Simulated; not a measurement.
# LiPS3 (C2/m): G0W0 against the exchange fraction of its start, part 2 of 2

Aim: G0W0 for LiPS3 (C2/m) as the exact-exchange fraction of the start is raised.

G0W0 on a series of starts, plane waves, PAW. Known limits of the many-body steps: not at the basis limit; coarse k mesh.

So far. Step 5 (Start PBE with 35 % screened exact exchange): Against the run with 2×2×2 mesh, 862 empty bands, screening to 150 eV, PAW set soft_1 files on PBE with 15 % screened exact exchange, the gap moves by +0.41 eV, while the start moved by +0.89 eV.

### Step 6. Start PBE with 60 % screened exact exchange

This step: G0W0 on PBE with a share 0.6 of screened exact exchange (omega 0.2078 1/A), plane waves, PAW; PAW set soft_1.

File input.yaml:

```yaml
crystal:
  lattice:
    - [5.5578, -3.5035, 0.0]
    - [5.5578, 3.5035, 0.0]
    - [-3.7957895619, 0.0, 5.3074392707]
  atoms:
    - { symbol: Li, position: [0.7591184309, 0.2408815691, 0.0] }
    - { symbol: Li, position: [0.2408815691, 0.7591184309, 0.0] }
    - { symbol: P, position: [0.1535229576, 0.1535229576, 0.5780140654] }
    - { symbol: P, position: [0.8464770424, 0.8464770424, 0.4219859346] }
    - { symbol: S, position: [0.2240344925, 0.7759655075, 0.5] }
    - { symbol: S, position: [0.7759655075, 0.2240344925, 0.5] }
    - { symbol: S, position: [0.197106774, 0.197106774, 0.3187113102] }
    - { symbol: S, position: [0.802893226, 0.802893226, 0.6812886898] }
    - { symbol: S, position: [0.3227742362, 0.3227742362, 0.940813349] }
    - { symbol: S, position: [0.6772257638, 0.6772257638, 0.059186651] }
kpoints:
  mp_grid: { grid: [2, 2, 2] }
hamiltonian:
  xc:
    exchange: pbe
    correlation: pbe
    exx: { coeff: 0.6, omega: 0.2078 }
  pseudopotentials: { kind: paw, paw: { folder: soft_1 } }
scf:
  occupations: { method: fixed }
gw:
  n_empty_bands: 862
  ecut_chi: 150.0
  qp_bands: [v3, c3]
  qp_kpoints: band_edges
  screening: { model: contour_deformation }
```

On the command line:

```sh
> dft run input.yaml --threads 2 --pin off --max-ram 92160MiB --backend cuda --events-out ev --progress --plain --runs-dir out --devices 1 --max-vram 13GiB
```

Numbers of over 12 decimals in the logs are rounded to 6 here.

Log:

```text
GPUs: using 1 of 1 available (devices: 1).
[...]
GPU FFT provider: cuFFT
GPU libraries: cuBLAS 13.8.2, cuFFT 12.4.0, cuSOLVER 12.3.4
Crystal: 10 atoms, lattice volume = 206.690 Å³
Basis set: ecut = 420 eV, 3981 PW (Γ)
Bands: 36, of which v1, the nominal top of the filled ones, is band 26 counted from 1 (25 counted from 0)
Symmetry: 4 space group operations
[...]
k-points: 6 of 8
[...]
1    24      1.3175   -17.9062     1.6813   -16.3273  0.8160     1.4198     1.4200  root
     1    25      1.3229   -18.1314     1.6780   -16.5683  0.8169     1.4378     1.4380  root
[...]
5    26      1.5263   -18.1895     1.5968   -16.6950  0.8177     1.6285     1.6286  root
     5    27      7.3478    -9.0037    -3.7531   -12.7550  0.8276     7.3459     7.3459  root
     5    28      7.6183    -7.7121    -3.6053   -11.3025  0.8398     7.6034     7.6034  root
     5    29      8.3821    -8.5276    -3.8000   -12.2986  0.8291     8.3532     8.3532  root
[key lines of the parts left out:]
Free energy (F): -7349.910010 eV
Fermi energy:    2.106727 eV
```

Wall time 87 s (1 × NVIDIA H100 80GB HBM3 (shared by 6 runs) with 2 threads of AMD EPYC 7R13 (Zen 3), shared host); peak memory 2.2 GiB.

This step gave:

```
bands summed                                 : 888
RPA ε∞ on this mesh (eigenvalues)            : 3.007, 3.265, 3.665
plane waves in the screening matrix          : 873
G0W0 gap on the mesh                         : 4.355 eV
k of the valence top                         : 0, 0, 0
k of the conduction bottom                   : 0, 0, -0.5
starting gap on the mesh                     : 4.431 eV
least direct G0W0 gap on the computed points : 4.735 eV
```

Against the run with 2×2×2 mesh, 862 empty bands, screening to 150 eV, PAW set soft_1 files on PBE with 35 % screened exact exchange, the gap moves by +0.45 eV, while the start moved by +1.19 eV.

### Step 7. Start PBE with 75 % screened exact exchange

This step: G0W0 on PBE with a share 0.75 of screened exact exchange (omega 0.2078 1/A), plane waves, PAW; PAW set soft_1.

Edit input.yaml of step 6 so:

```diff
@@ -22,3 +22,3 @@
     correlation: pbe
-    exx: { coeff: 0.6, omega: 0.2078 }
+    exx: { coeff: 0.75, omega: 0.2078 }
   pseudopotentials: { kind: paw, paw: { folder: soft_1 } }
```

Log:

```text
GPUs: using 1 of 1 available (devices: 1).
[...]
GPU FFT provider: cuFFT
GPU libraries: cuBLAS 13.8.2, cuFFT 12.4.0, cuSOLVER 12.3.4
Crystal: 10 atoms, lattice volume = 206.690 Å³
Basis set: ecut = 420 eV, 3981 PW (Γ)
Bands: 36, of which v1, the nominal top of the filled ones, is band 26 counted from 1 (25 counted from 0)
Symmetry: 4 space group operations
[...]
k-points: 6 of 8
[...]
1    24      0.8408   -18.1733     1.5647   -17.0623  0.8306     1.2931     1.2944  root
     1    25      0.8444   -17.9326     1.5652   -16.8130  0.8299     1.2887     1.2900  root
[...]
5    26      1.0640   -18.1767     1.4805   -17.1203  0.8313     1.4870     1.4881  root
     5    27      7.6440    -8.8038    -3.6379   -12.2604  0.8409     7.4629     7.4627  root
     5    28      7.8907    -7.4466    -3.4855   -10.7685  0.8523     7.7272     7.7271  root
     5    29      8.6737    -8.3644    -3.6872   -11.8454  0.8420     8.4679     8.4676  root
[key lines of the parts left out:]
Free energy (F): -7352.971006 eV
Fermi energy:    1.646274 eV
```

The job ended after 94 s (1 × NVIDIA H100 80GB HBM3 (shared by 6 runs) with 2 threads; peak memory 2.2 GiB).

This step gave:

```
bands summed                                 : 888
RPA ε∞ on this mesh (eigenvalues)            : 2.819, 3.049, 3.365
plane waves in the screening matrix          : 873
G0W0 gap on the mesh                         : 4.603 eV
k of the valence top                         : 0, 0, 0
k of the conduction bottom                   : 0, 0, -0.5
starting gap on the mesh                     : 5.172 eV
least direct G0W0 gap on the computed points : 4.979 eV
```

Against the run with 2×2×2 mesh, 862 empty bands, screening to 150 eV, PAW set soft_1 files on PBE with 60 % screened exact exchange, the gap moves by +0.25 eV, while the start moved by +0.74 eV.

### Step 8. The series

All with 2×2×2 mesh, 862 empty bands, screening to 150 eV, PAW set soft_1 files. The hybrids mix exact exchange into PBE, at short range alone; the row at zero is PBE. Times are wall times on 1 × NVIDIA H100 80GB HBM3 (shared by 6 runs) with 2 threads of AMD EPYC 7R13 (Zen 3), shared host, good to a factor of about two.

```
exact-exchange fraction  starting gap (eV)  G0W0 gap (eV)  shift (eV)  mean RPA ε∞  time
                      0               1.72           3.15       +1.43         5.26  25 s
                   0.05               1.93           3.27       +1.34         4.98  68 s
                   0.15               2.35           3.49       +1.14         4.51  75 s
                   0.35               3.24           3.90       +0.66         3.85  83 s
                    0.6               4.43           4.35       −0.08         3.31  87 s
                   0.75               5.17           4.60       −0.57         3.08  94 s
```

The parts of the quasiparticle energy at the two band edges (eV; QP = start + Σx + Σc − Vxc):

```csv
run,edge,start,Σx,Σc,Vxc,Z,QP
PBE,valence top,3.83,-18.47,2.12,-15.44,0.74,2.92
PBE,conduction bottom,5.55,-9.51,-4.16,-14.18,0.76,6.07
PBE with 75 % screened exact exchange,valence top,1.65,-18.52,1.48,-17.46,0.83,2.06
PBE with 75 % screened exact exchange,conduction bottom,6.82,-8.52,-3.59,-11.96,0.84,6.67
```

For a hybrid start, Vxc holds its share of exact exchange.

### Step 9. Outcome

| Property | Result |
| --- | --- |
| PBE | start 1.72 eV, G0W0 3.15 eV |
| PBE with 5 % screened exact exchange | start 1.93 eV, G0W0 3.27 eV |
| PBE with 15 % screened exact exchange | start 2.35 eV, G0W0 3.49 eV |
| PBE with 35 % screened exact exchange | start 3.24 eV, G0W0 3.90 eV |
| PBE with 60 % screened exact exchange | start 4.43 eV, G0W0 4.35 eV |
| PBE with 75 % screened exact exchange | start 5.17 eV, G0W0 4.60 eV |
| known limits | not at the basis limit; coarse k mesh |

**Reading.** From 0 to 0.75 the starting gap changes by +3.45 eV and the G0W0 gap by +1.45 eV, while the mean ε∞ goes from 5.26 to 3.08. The correction changes sign near 0.57, where start and G0W0 agree at about 4.31 eV. Bands and cutoff are finite, so the gap is not at the basis limit. The miss can reach some tenths of an eV and take either sign; the mesh is an error of its own. The 2×2×2 mesh is coarse for this cell (its supercell is 13 Å along the shortest edge). The RPA ε∞ on it, from the PBE start, is 4.59, 4.88 and 6.32; such meshes misread the long-range screening, most where the gap is narrow.

[Paths, hosts, dates, memory and timing lines, banners, echoed tables and standing remarks are left out of the program output.]

[Logs are printed without paths, hosts, clocks, repeated set-up lines and the standing remarks that a program may print on its own settings, such as how far it seeks lower states.]

[Runs of the session that timed out or met a known fault of the program may be left out.]

[Cells called generated may have been cut or substituted from an entry of the Crystallography Open Database or the Materials Project.]

[Hosts, paths, dates, database ids (printed as entryN), source tags and the programs' standing remarks are cut or masked in the printed files.]
